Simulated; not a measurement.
# LaB6 (Pm-3m): cost and accuracy of phonon frequencies, part 2 of 2

Which level is worth its cost for the vibrations of LaB6 (Pm-3m)?

DFT PBEsol, scalar-relativistic, plane waves, PAW; PAW set soft_1 (the session's first sound run).

So far, highest optical mode at the zone centre (no LO-TO term) (cm⁻¹): step 4 (phonons at this level, cutoff 420 eV, spin none, PBEsol, PAW; PAW set soft_1) 1286; step 6 (LDA, PAW; PAW set soft_1, cell volume -2.3 %) 1304; step 8 (PBE, PAW; PAW set soft_1, cell volume +1.8 %) 1251.

### 10. Phonons at this level, cutoff 420 eV, spin none (run 4)

input.yaml reads:

```yaml
crystal:
  lattice:
    - [4.1228527167, 0.0, 0.0]
    - [0.0, 4.1228527167, 0.0]
    - [0.0, 0.0, 4.1228527167]
  atoms:
    - { symbol: La, position: [0.0, 0.0, 0.0] }
    - { symbol: B, position: [0.1995010822, 0.5, 0.5] }
    - { symbol: B, position: [0.5, 0.1995010822, 0.5] }
    - { symbol: B, position: [0.8004989178, 0.5, 0.5] }
    - { symbol: B, position: [0.5, 0.8004989178, 0.5] }
    - { symbol: B, position: [0.5, 0.5, 0.1995010822] }
    - { symbol: B, position: [0.5, 0.5, 0.8004989178] }
kpoints:
  mp_grid: { grid: [8, 8, 8] }
hamiltonian:
  xc: pbe
  dispersion: d3bj
  pseudopotentials: { kind: paw, paw: { folder: soft_1 } }
scf:
  occupations: { method: methfessel_paxton, width: 0.2 }
output:
  eigenvalues: true
phonons:
  method: dfpt
```

Started as:

```sh
dft run input.yaml --threads 4 --pin off --max-ram 16384MiB --backend cpu --events-out ev --progress --plain --runs-dir out
```

It took 24 s on 4 threads of Arm Neoverse V1, shared host; peak memory 1.1 GiB; 92 s of CPU time.

Patterns of degenerate modes are one choice out of their space. The modes at Γ (shares of kinetic energy by element, %):

| mode | frequency (cm⁻¹) | symmetry | La % | B % |
| --- | --- | --- | --- | --- |
| 1 | 0.0 | acoustic | 68 | 32 |
| 2 | 0.0 | acoustic | 68 | 32 |
| 3 | 0.0 | acoustic | 68 | 32 |
| 4 | 192.2 | T1u | 32 | 68 |
| 5 | 192.2 | T1u | 32 | 68 |
| 6 | 192.2 | T1u | 32 | 68 |
| 7 | 518.2 | T2u | 0 | 100 |
| 8 | 518.2 | T2u | 0 | 100 |
| 9 | 518.2 | T2u | 0 | 100 |
| 10 | 569.9 | T1g | 0 | 100 |
| 11 | 569.9 | T1g | 0 | 100 |
| 12 | 569.9 | T1g | 0 | 100 |
| 13 | 705.0 | T2g | 0 | 100 |
| 14 | 705.0 | T2g | 0 | 100 |
| 15 | 705.0 | T2g | 0 | 100 |
| 16 | 864.4 | T1u | 0 | 100 |
| 17 | 864.4 | T1u | 0 | 100 |
| 18 | 864.4 | T1u | 0 | 100 |
| 19 | 1143.5 | Eg | 0 | 100 |
| 20 | 1143.5 | Eg | 0 | 100 |
| 21 | 1292.5 | A1g | 0 | 100 |

The highest optical mode at the zone centre (no LO-TO term) is 1292.5 cm⁻¹, +6.7 cm⁻¹ against the base run, at a volume -0.5 % from the base. Acoustic zeros apart, the lowest mode solved is real, 192 cm⁻¹.

### 11. Relaxation at the next level, cutoff 500 eV, spin none

The meta-GGA r2SCAN uses the kinetic energy density and often gives cells nearer experiment than a GGA. The cell is relaxed at this level first, starting from the base cell; the level goes from PBEsol, PAW; PAW set soft_1 to r2SCAN, PAW; PAW set soft_1, with a cutoff of 500 eV.

This step: DFT r2SCAN, scalar-relativistic, plane waves, PAW; PAW set soft_1.

input.yaml reads:

```yaml
crystal:
  lattice:
    - [4.129469764, 0.0, 0.0]
    - [0.0, 4.129469764, 0.0]
    - [0.0, 0.0, 4.129469764]
  atoms:
    - { symbol: La, position: [0.0, 0.0, 0.0] }
    - { symbol: B, position: [0.1996567883, 0.5, 0.5] }
    - { symbol: B, position: [0.5, 0.1996567883, 0.5] }
    - { symbol: B, position: [0.8003432117, 0.5, 0.5] }
    - { symbol: B, position: [0.5, 0.8003432117, 0.5] }
    - { symbol: B, position: [0.5, 0.5, 0.1996567883] }
    - { symbol: B, position: [0.5, 0.5, 0.8003432117] }
kpoints:
  mp_grid: { grid: [8, 8, 8] }
hamiltonian:
  xc: r2scan
  pseudopotentials: { kind: paw, paw: { folder: soft_1 } }
scf:
  occupations: { method: methfessel_paxton, width: 0.2 }
output:
  forces: true
  stress: true
  eigenvalues: true
  write_density: true
  write_potential: true
  elf: true
  volumetric_format: npy
relax:
  adjacent_minimum: "off"
  f_tol: 0.001
  max_steps: 60
  cell: { stress_tol: 0.01 }
```

Elapsed: 16 s, on 4 threads; peak memory 0.56 GiB; 59 s of CPU time.

The steps of the relaxation:

| step | energy less that of the first step (eV) | largest force component (eV/Å) | pressure (GPa) | volume (Å³) |
| --- | --- | --- | --- | --- |
| 1 | 0.0000 | 0.0399 | 2.98 | 70.42 |
| 2 | -0.0101 | 0.0383 | 0.68 | 71.32 |
| 3 | -0.0106 | 0.0258 | 0.07 | 71.55 |
| 4 | -0.0107 | 0.0056 | -0.01 | 71.57 |
| 5 | -0.0107 | 0.0001 | 0.00 | 71.57 |
| 6* | -0.0108 | 0.0000 | 0.00 | 71.57 |

Relaxation steps marked * repeat the geometry before them on a plane-wave basis chosen anew for their cell, so energy and pressure can jump there.

The run keeps the 48 symmetry operations that it works with, so distortions that break them were not tested.

| conventional cell, symmetrised | before | after | change |
| --- | --- | --- | --- |
| a (Å) | 4.129 | 4.152 | +0.5 % |
| b (Å) | 4.129 | 4.152 | +0.5 % |
| c (Å) | 4.129 | 4.152 | +0.5 % |
| volume (Å³/atom) | 10.06 | 10.22 | +1.6 % |

The volume is 10.22 Å³/atom, +1.6 % against the base level.

The cell grew by 1.6 % in volume.

### 12. Phonons at this level, cutoff 500 eV, spin none

input.yaml, the sections that differ from step 11:

```yaml
crystal:
  lattice:
    - [4.1519109546, 0.0, 0.0]
    - [0.0, 4.1519109546, 0.0]
    - [0.0, 0.0, 4.1519109546]
  atoms:
    - { symbol: La, position: [0.0, 0.0, 0.0] }
    - { symbol: B, position: [0.2000259369, 0.5, 0.5] }
    - { symbol: B, position: [0.5, 0.2000259369, 0.5] }
    - { symbol: B, position: [0.7999740631, 0.5, 0.5] }
    - { symbol: B, position: [0.5, 0.7999740631, 0.5] }
    - { symbol: B, position: [0.5, 0.5, 0.2000259369] }
    - { symbol: B, position: [0.5, 0.5, 0.7999740631] }
output:
  eigenvalues: true
phonons:
  method: dfpt
# kpoints, hamiltonian, scf: as in step 11
# relax: removed
```

It took 1.7 min on 4 threads; peak memory 2.2 GiB; 6.7 min of CPU time.

The highest optical mode at the zone centre (no LO-TO term) is 1256.5 cm⁻¹, -29.3 cm⁻¹ against the base run, at a volume +1.6 % from the base. Acoustic zeros apart, the lowest mode solved is real, 191 cm⁻¹.

### 13. Relaxation at the next level, cutoff 420 eV, spin spin-orbit

PBE is the common GGA; it tends to give cells a little large. Spin-orbit coupling is switched on, since it can soften modes where heavy elements set the states near the gap or the Fermi level. The cell is relaxed at this level first, starting from the base cell; the level goes from PBEsol, PAW; PAW set soft_1 to PBE+SOC, PAW; PAW set soft_1. More than one thing changes, so a shift can't be laid on one alone.

This step: DFT PBE, spin-orbit coupling, plane waves, PAW; PAW set soft_1.

input.yaml reads:

```yaml
crystal:
  lattice:
    - [4.129469764, 0.0, 0.0]
    - [0.0, 4.129469764, 0.0]
    - [0.0, 0.0, 4.129469764]
  atoms:
    - { symbol: La, position: [0.0, 0.0, 0.0] }
    - { symbol: B, position: [0.1996567883, 0.5, 0.5] }
    - { symbol: B, position: [0.5, 0.1996567883, 0.5] }
    - { symbol: B, position: [0.8003432117, 0.5, 0.5] }
    - { symbol: B, position: [0.5, 0.8003432117, 0.5] }
    - { symbol: B, position: [0.5, 0.5, 0.1996567883] }
    - { symbol: B, position: [0.5, 0.5, 0.8003432117] }
kpoints:
  mp_grid: { grid: [8, 8, 8] }
hamiltonian:
  xc: pbe
  pseudopotentials: { kind: paw_fr, paw: { folder: soft_1 } }
scf:
  occupations: { method: methfessel_paxton, width: 0.2 }
output:
  forces: true
  stress: true
  eigenvalues: true
magnetization:
  noncollinear: true
  spin_orbit: true
relax:
  adjacent_minimum: "off"
  f_tol: 0.001
  max_steps: 60
  cell: { stress_tol: 0.01 }
```

It took 63 s on 4 threads; peak memory 0.75 GiB.

The volume is 10.24 Å³/atom, +1.8 % against the base level.

### 14. Phonons at this level, cutoff 420 eV, spin spin-orbit

input.yaml, the sections that differ from step 13:

```yaml
crystal:
  lattice:
    - [4.1544134258, 0.0, 0.0]
    - [0.0, 4.1544134258, 0.0]
    - [0.0, 0.0, 4.1544134258]
  atoms:
    - { symbol: La, position: [0.0, 0.0, 0.0] }
    - { symbol: B, position: [0.1998202224, 0.5, 0.5] }
    - { symbol: B, position: [0.5, 0.1998202224, 0.5] }
    - { symbol: B, position: [0.8001797776, 0.5, 0.5] }
    - { symbol: B, position: [0.5, 0.8001797776, 0.5] }
    - { symbol: B, position: [0.5, 0.5, 0.1998202224] }
    - { symbol: B, position: [0.5, 0.5, 0.8001797776] }
output:
  eigenvalues: true
phonons:
  method: dfpt
# kpoints, hamiltonian, scf, magnetization: as in step 13
# relax: removed
```

The job ended after 2.6 min (4 threads; peak memory 3.1 GiB; 10 min of CPU time).

Patterns of degenerate modes are one choice out of their space. The modes at Γ (shares of kinetic energy by element, %):

```csv
mode,frequency (cm⁻¹),symmetry,La %,B %
1,0.0,acoustic,68,32
2,0.0,acoustic,68,32
3,0.0,acoustic,68,32
4,181.8,T1u,32,68
5,181.8,T1u,32,68
6,181.8,T1u,32,68
7,504.4,T2u,0,100
8,504.4,T2u,0,100
9,504.4,T2u,0,100
10,569.5,T1g,0,100
11,569.5,T1g,0,100
12,569.5,T1g,0,100
13,688.2,T2g,0,100
14,688.2,T2g,0,100
15,688.2,T2g,0,100
16,843.5,T1u,0,100
17,843.5,T1u,0,100
18,843.5,T1u,0,100
19,1109.1,Eg,0,100
20,1109.1,Eg,0,100
21,1251.0,A1g,0,100
```

The highest optical mode at the zone centre (no LO-TO term) is 1251.0 cm⁻¹, -34.8 cm⁻¹ against the base run, at a volume +1.8 % from the base. Acoustic zeros apart, the lowest mode solved is real, 182 cm⁻¹.

### 15. Side by side

Times are for 4 threads of Arm Neoverse V1, shared host. Results by setting:

```
no.                            level  highest optical mode at the zone centre (no LO-TO term) (cm⁻¹)  volume per atom (Å³)  lowest optical zone-centre mode (cm⁻¹)     time  memory (GiB)
  1      PBEsol, PAW; PAW set soft_1                                                            1286                 10.06                                   186.8     24 s           1.1
  2         LDA, PAW; PAW set soft_1                                                            1304                 9.830                                   194.2     24 s           1.0
  3         PBE, PAW; PAW set soft_1                                                            1251                 10.24                                   181.9     24 s           1.1
  4  PBE+D3(BJ), PAW; PAW set soft_1                                                            1293                 10.01                                   192.2     24 s           1.1
  5      r2SCAN, PAW; PAW set soft_1                                                            1256                 10.22                                   191.5  1.7 min           2.2
  6     PBE+SOC, PAW; PAW set soft_1                                                            1251                 10.24                                   181.8  2.6 min           3.1
```

### 16. The ladder

All rungs together, with their cost.

Cost is the CPU time of the rung's last relaxation and its phonon run. Ladder, by row:

| level | volume (Å³/atom) | gap on mesh (eV) | highest optical mode at Γ (cm⁻¹) | lowest solved mode, acoustic zeros apart (cm⁻¹) | highest frequency (cm⁻¹) | zero-point energy (eV/cell) | mean ε∞ | core-minutes |
| --- | --- | --- | --- | --- | --- | --- | --- | --- |
| PBEsol, PAW; PAW set soft_1 | 10.06 | 0 | 1286 | 186.8 | – | – | – | 1.8 |
| LDA, PAW; PAW set soft_1 | 9.83 | 0 | 1304 | 194.2 | – | – | – | 2 |
| PBE, PAW; PAW set soft_1 | 10.24 | 0 | 1251 | 181.9 | – | – | – | 2.1 |
| PBE+D3(BJ), PAW; PAW set soft_1 | 10.01 | 0 | 1292 | 192.2 | – | – | – | 1.9 |
| r2SCAN, PAW; PAW set soft_1 | 10.22 | 0 | 1256 | 191.5 | – | – | – | 7.6 |
| PBE+SOC, PAW; PAW set soft_1 | 10.24 | 0 | 1251 | 181.8 | – | – | – | 14.4 |

### 17. Summary of results

```yaml
highest_optical_mode_at_the_zone_centre_no_lo_to_term_pbesol_paw_paw_set_soft_1: 1286 cm⁻¹
highest_optical_mode_at_the_zone_centre_no_lo_to_term_lda_paw_paw_set_soft_1: 1304 cm⁻¹
highest_optical_mode_at_the_zone_centre_no_lo_to_term_pbe_paw_paw_set_soft_1: 1251 cm⁻¹
highest_optical_mode_at_the_zone_centre_no_lo_to_term_pbe_d3_bj_paw_paw_set_soft_1: 1293 cm⁻¹
highest_optical_mode_at_the_zone_centre_no_lo_to_term_r2scan_paw_paw_set_soft_1: 1256 cm⁻¹
highest_optical_mode_at_the_zone_centre_no_lo_to_term_pbe_soc_paw_paw_set_soft_1: 1251 cm⁻¹
```

In words: By the CPU time of the phonon run, the cheapest rung within 2 % of the dearest one (PBE+SOC, PAW; PAW set soft_1, 1251 cm⁻¹) in this frequency is PBE, PAW; PAW set soft_1 (1251 cm⁻¹). Cost alone does not say which rung is right; that takes a measurement or a higher method. Across the rungs the highest optical mode at the zone centre (no LO-TO term) spans 1251 cm⁻¹ (PBE+SOC, PAW; PAW set soft_1) to 1304 cm⁻¹ (LDA, PAW; PAW set soft_1), a spread of 4.1 % of the base value, while the cell spans 9.83 (LDA, PAW; PAW set soft_1) to 10.24 Å³/atom (PBE, PAW; PAW set soft_1). The phonon runs cost from 88 s (LDA, PAW; PAW set soft_1) to 10 min (PBE+SOC, PAW; PAW set soft_1) of CPU time. The lowest optical mode at Γ spans 182 cm⁻¹ (PBE+SOC, PAW; PAW set soft_1) to 194 cm⁻¹ (LDA, PAW; PAW set soft_1). With no gap, or one that is small against the smearing, the frequencies hang on the k mesh and the smearing, most of all near Kohn anomalies. The phonon runs are without spin polarisation, although the cell has an odd electron count. The PAW files were made for PBE and serve the other functionals too. In the phonons the program treats the change of the C6 weights of the dispersion term with coordination only in part. These are harmonic frequencies at zero temperature: anharmonic shifts, linewidths and thermal expansion are left out.

[Logs are printed without paths, hosts, clocks, repeated set-up lines and the standing remarks that a program may print on its own settings, such as how far it seeks lower states.]

[Hosts, paths, dates, database ids (printed as entryN), source tags and the programs' standing remarks are cut or masked in the printed files.]
